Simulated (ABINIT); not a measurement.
# Quasiparticle gap of K2PtC2 (P-3m1) in ABINIT

How does a plane-wave GW calculation on K2PtC2 (P-3m1) run from the first input to the gap?

Main program and level: ABINIT 10.8.3; LDA and many-body steps on it, plane waves.

Report form: the programs' logs are mostly left out.

### 1. Starting point

Symmetry: P-3m1, No. 164, trigonal system. The conventional cell has a = 5.138 Å, b = 5.138 Å, c = 5.195 Å, α = 90.00°, β = 90.00°, γ = 120.00°. Nearest to K lie 6 C at 3.01 to 3.46 Å and 3 Pt at 3.30 Å. Nearest to Pt lie 4 C at 1.96 to 3.23 Å and 6 K at 3.30 Å. Nearest to C lie 1 C at 1.27 Å and 2 Pt at 1.96 to 3.23 Å and 6 K at 3.01 to 3.46 Å. Farther neighbours are not listed.

The cell and positions are those that the Materials Project relaxed with its own functionals (PBE, PBE+U or r2SCAN), kept fixed. Spin-orbit coupling is left out unless a step names it.

### 2. Ground state

This step: ABINIT 10.8.3; DFT, LDA, plane waves, norm-conserving pseudopotentials.

The ground-state density comes first.

The input, run.abi:

```
acell 3*1.0 Angstrom
rprim 
  5.138339320813 -0.000000000003 0.000000000000
  -2.569169660404 4.449932385090 0.000000000000
  0.000000000000 0.000000000000 5.194543300000
ntypat 3
znucl 19 78 6
natom 5
typat 1 1 2 3 3
xred 
  0.333333333333 0.666666666667 0.778237730000
  0.666666666667 0.333333333333 0.221762270000
  0.000000000000 0.000000000000 0.500000000000
  0.000000000000 0.000000000000 0.877886530000
  0.000000000000 0.000000000000 0.122113470000
pp_dirpath "pseudos"
pseudos "K.upf, Pt.upf, C.upf"
ecut 37
ngkpt 6 6 4
nshiftk 1
shiftk 0 0 0
kptopt 1
chksymbreak 0
nband 28
occopt 1
tolvrs 1e-10
nstep 60
prtwf 0
optforces 0
optstress 0
indata_prefix "in"
outdata_prefix "out"
tmpdata_prefix "tmp"
```

Run with:

```
$ OMP_NUM_THREADS=1 mpirun -n 4 abinit run.abi > log
```

Elapsed: 88 s, on 4 MPI ranks of Arm Neoverse V1, shared host; peak memory 0.46 GiB; 5.9 min of CPU time.

This step gave:

```yaml
total_energy: -5512.9085 eV
gap: 0.8231 eV
k_of_the_valence_top: 0, 0, 0.5
k_of_the_conduction_bottom: 0.5, 0, 0.5
least_direct_gap: 0.8615 eV
```

The gap is indirect, with the least direct gap 0.04 eV higher.

### 3. Empty states on the mesh, 3×3×2 mesh, 110 bands

The sums over transitions need many empty states on a uniform mesh; this step solves for them.

Changes to run.abi since step 2:

```diff
@@ -18,3 +18,3 @@
 ecut 37
-ngkpt 6 6 4
+ngkpt 3 3 2
 nshiftk 1
@@ -23,9 +23,10 @@
 chksymbreak 0
-nband 28
-occopt 1
-tolvrs 1e-10
+iscf -2
+irdden 1
+istwfk *1
+nband 110
+nbdbuf 10
+tolwfr 1e-09
 nstep 60
-prtwf 0
-optforces 0
-optstress 0
+prtvol 0
 indata_prefix "in"
```

Elapsed: 75 s, on 4 MPI ranks; peak memory 0.41 GiB; 5 min of CPU time.

This step gave:

* gap: 1.142 eV
* k of the valence top: 0, 0, 0.5
* k of the conduction bottom: 0.3333, 0, 0.5
* least direct gap: 1.171 eV
* k points computed: 6
* lowest point of the top converged band, above the valence top: 37.09 eV

On this mesh the gap is 1.142 eV. The earlier step found 0.823 eV, so this mesh misses an edge.

### 4. Screening, 3×3×2 mesh, 100 bands, screening to 106.1 eV

The RPA dielectric matrix is built and inverted for each q.

This step: RPA screening on LDA, plane waves, norm-conserving pseudopotentials.

Changes to run.abi since step 3:

```diff
@@ -23,10 +23,11 @@
 chksymbreak 0
-iscf -2
-irdden 1
 istwfk *1
-nband 110
-nbdbuf 10
-tolwfr 1e-09
-nstep 60
-prtvol 0
+occopt 1
+irdwfk 1
+optdriver 3
+nband 100
+ecuteps 3.9
+inclvkb 2
+awtr 1
+symchi 1
 indata_prefix "in"
```

Elapsed: 47 s, on 4 MPI ranks; peak memory 1.2 GiB.

Numbers from this step:

| Item | Value |
| --- | --- |
| ε∞ with local fields, on this mesh, along the program's q direction | 28.76 |
| the same without local fields | 35.69 |
| plasma frequency | 22.60 eV |
| plane waves in the screening matrix | 315 |

Local fields lower ε∞ by 19 %. On a Γ-centred mesh this coarse the value itself is usually too large, while a short band sum pulls it down.

### 5. Self-energy, 3×3×2 mesh, 100 bands, screening to 106.1 eV

The self-energy is evaluated for the states that the input lists, and the levels follow from it, in one-shot runs by the linearised quasiparticle equation.

This step: G0W0 on LDA, plane waves, norm-conserving pseudopotentials.

Changes to run.abi since step 4:

```diff
@@ -26,8 +26,19 @@
 irdwfk 1
-optdriver 3
+optdriver 4
 nband 100
+gwcalctyp 0
+ecutsigx 37
+symsigma 1
+nkptgw 3
+kptgw 
+  0.0000000000 0.0000000000 0.5000000000
+  0.3333333333 0.0000000000 0.5000000000
+  0.0000000000 0.0000000000 0.0000000000
+bdgw 
+  21 24
+  21 24
+  21 24
 ecuteps 3.9
-inclvkb 2
-awtr 1
-symchi 1
+irdscr 1
+ppmodel 1
 indata_prefix "in"
```

The job ended after 17 s (4 MPI ranks; peak memory 0.97 GiB; 70 s of CPU time).

This step gave:

| Property | Result |
| --- | --- |
| G0W0 gap on the points computed | 1.864 eV |
| starting gap on the mesh | 1.142 eV |
| k of the valence top | 0, 0, 0.5 |
| k of the conduction bottom | 0.3333, 0, 0.5 |
| Z at the valence top | 0.77 |
| Z at the conduction bottom | 0.806 |
| least direct G0W0 gap on the computed points | 1.899 eV |

The gap on the mesh goes from 1.14 eV to 1.86 eV, a correction of +0.72 eV. The start differs from the 0.82 eV found before because the two sample other k points.

Limits: finite bands, cutoff and mesh; no spin polarisation; d states lean on the start; no spin-orbit coupling; coarse k mesh. v1 is the top filled band, c1 the lowest empty one. The levels before and after the correction (eV, zero at the valence-band top of each column):

|  | conduction bottom | valence top |
| --- | --- | --- |
| Kohn-Sham | 1.14 | 0.00 |
| G0W0 | 1.86 | 0.00 |

|  | level | energy (eV) |
| --- | --- | --- |
| Kohn-Sham | (0 0 0.5) v2-v1 | 0.000 |
| Kohn-Sham | (0 0 0.5) c1-c2 | 2.019 |
| Kohn-Sham | (0.333 0 0.5) v2 | -0.051 |
| Kohn-Sham | (0.333 0 0.5) v1 | -0.029 |
| Kohn-Sham | (0.333 0 0.5) c1 | 1.142 |
| Kohn-Sham | (0.333 0 0.5) c2 | 2.161 |
| G0W0 | (0 0 0.5) v2-v1 | 0.000 |
| G0W0 | (0 0 0.5) c1-c2 | 3.092 |
| G0W0 | (0.333 0 0.5) v2 | -0.062 |
| G0W0 | (0.333 0 0.5) v1 | -0.035 |
| G0W0 | (0.333 0 0.5) c1 | 1.864 |
| G0W0 | (0.333 0 0.5) c2 | 3.175 |

### 6. Where the time went

Times are wall times on 4 MPI ranks of Arm Neoverse V1, shared host, good to a factor of about two.

| step | time | share | memory (GiB) |
| --- | --- | --- | --- |
| ground state | 88 s | 39 % | 0.46 |
| empty states on the mesh | 75 s | 33 % | 0.41 |
| screening | 47 s | 21 % | 1.2 |
| self-energy | 17 s | 8 % | 0.97 |

### 7. What came out

```json
{"LDA gap": "0.82 eV, indirect (only 38 meV under the direct gap)", "G0W0 gap on the mesh": "1.86 eV", "G0W0 gap over the zone (rigid shift)": "1.55 eV", "GW settings": "3×3×2 mesh, 100 bands, screening to 106.1 eV, Godby-Needs plasmon pole", "known limits": "not at the basis limit; mesh may overstate the screening; no spin polarisation; d states lean on the start; no spin-orbit coupling; coarse k mesh"}
```

In words: G0W0 moves the gap on the mesh from 1.14 eV to 1.86 eV (+0.72 eV), with Z of 0.77 and 0.81 at the edges. The mesh misses the band edges by 0.32 eV in all; a rigid shift gives 1.55 eV for the zone. Local fields lower the RPA ε∞ on this mesh from 35.69 to 28.76; a Γ-centred mesh this coarse tends to raise both, most where the direct gap is narrow, while a short band sum lowers them. Only 3 of the mesh's irreducible points were corrected, so a valley elsewhere could overtake. Bands and cutoff are finite, so the gap is not at the basis limit. The miss can reach some tenths of an eV and take either sign; the mesh is an error of its own. In the G0W0 run levels were corrected at 3 k points alone, so a gap called «on the mesh» is the least over those, and an edge elsewhere would be missed. A denser mesh or path gives a starting gap of 0.82 eV: the GW mesh misses a band edge, so its gaps are not the fundamental one. The 3×3×2 mesh is coarse for this cell, which bears on the long-range parts of exchange and screening. The RPA ε∞ on this mesh reaches over 25; with a narrow direct gap a coarse mesh can overstate it, and the correction is then too small. The runs have no spin polarisation. For a closed low-spin shell that is the natural state; where a d or f shell is open it is a constraint, and the gap is then not the crystal's own. With d states at the gap, one-shot GW leans hard on its start. The many-body steps are scalar-relativistic: spin-orbit coupling is not in them.

[Paths, hosts, dates, memory and timing lines, banners, echoed tables and standing remarks are left out of the program output.]

[Logs are printed without paths, hosts, clocks, repeated set-up lines and the standing remarks that a program may print on its own settings, such as how far it seeks lower states.]

[Runs of the session that timed out or met a known fault of the program may be left out.]

[Hosts, paths, dates, database ids (printed as entryN), source tags and the programs' standing remarks are cut or masked in the printed files.]

[G0W0 gaps are taken among the corrected bands and points alone; a level outside them can change the order at an edge.]

[Where the unnamed code stands beside ABINIT at settings called matched, ABINIT's density can come from a denser mesh and the files from another edition; pairs whose starting gaps differed by over 0.03 eV were left out, so agreement reads better than it is.]
